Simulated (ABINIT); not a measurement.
Planning a run of ABINIT 10.8.3 on Cs2SnBr6 (Fm-3m). The input:

```
acell 3*1.0 Angstrom
rprim 
  0.000000000000 5.413250000000 5.413250000000
  5.413250000000 0.000000000000 5.413250000000
  5.413250000000 5.413250000000 -0.000000000000
ntypat 3
znucl 55 50 35
natom 9
typat 1 1 2 3 3 3 3 3 3
xred 
  0.750000000000 0.750000000000 0.750000000000
  0.250000000000 0.250000000000 0.250000000000
  0.000000000000 0.000000000000 0.000000000000
  0.241468260057 0.241468260057 0.758531739943
  0.758531739943 0.758531739943 0.241468260057
  0.758531739943 0.241468260057 0.241468260057
  0.241468260057 0.758531739943 0.241468260057
  0.241468260057 0.758531739943 0.758531739943
  0.758531739943 0.241468260057 0.758531739943
pp_dirpath "pseudos"
pseudos "Cs.upf, Sn.upf, Br.upf"
ecut 38
ngkpt 2 2 2
nshiftk 1
shiftk 0 0 0
kptopt 1
chksymbreak 0
istwfk *1
occopt 1
irdwfk 1
optdriver 4
nband 177
gwcalctyp 0
ecutsigx 38
symsigma 1
nkptgw 1
kptgw 
  0.0000000000 0.0000000000 0.0000000000
bdgw 
  69 73
ecuteps 3.2
irdscr 1
ppmodel 1
indata_prefix "in"
outdata_prefix "out"
tmpdata_prefix "tmp"
```

```sh
OMP_NUM_THREADS=1 mpirun -n 4 abinit run.abi > log
```

Question: Estimate wall time and host memory on 4 MPI ranks of Arm Neoverse V1, shared host.

It took 21 s; on shared hardware allow 10 s to 42 s. Peak host memory was 4.0 GiB.

[Paths, hosts, dates, memory and timing lines, banners, echoed tables and standing remarks are left out of the program output.]

[Logs are printed without paths, hosts, clocks, repeated set-up lines and the standing remarks that a program may print on its own settings, such as how far it seeks lower states.]

[Runs of the session that timed out or met a known fault of the program may be left out.]

[Hosts, paths, dates, database ids (printed as entryN), source tags and the programs' standing remarks are cut or masked in the printed files.]

[G0W0 gaps are taken among the corrected bands and points alone; a level outside them can change the order at an edge.]

[Where the unnamed code stands beside ABINIT at settings called matched, ABINIT's density can come from a denser mesh and the files from another edition; pairs whose starting gaps differed by over 0.03 eV were left out, so agreement reads better than it is.]
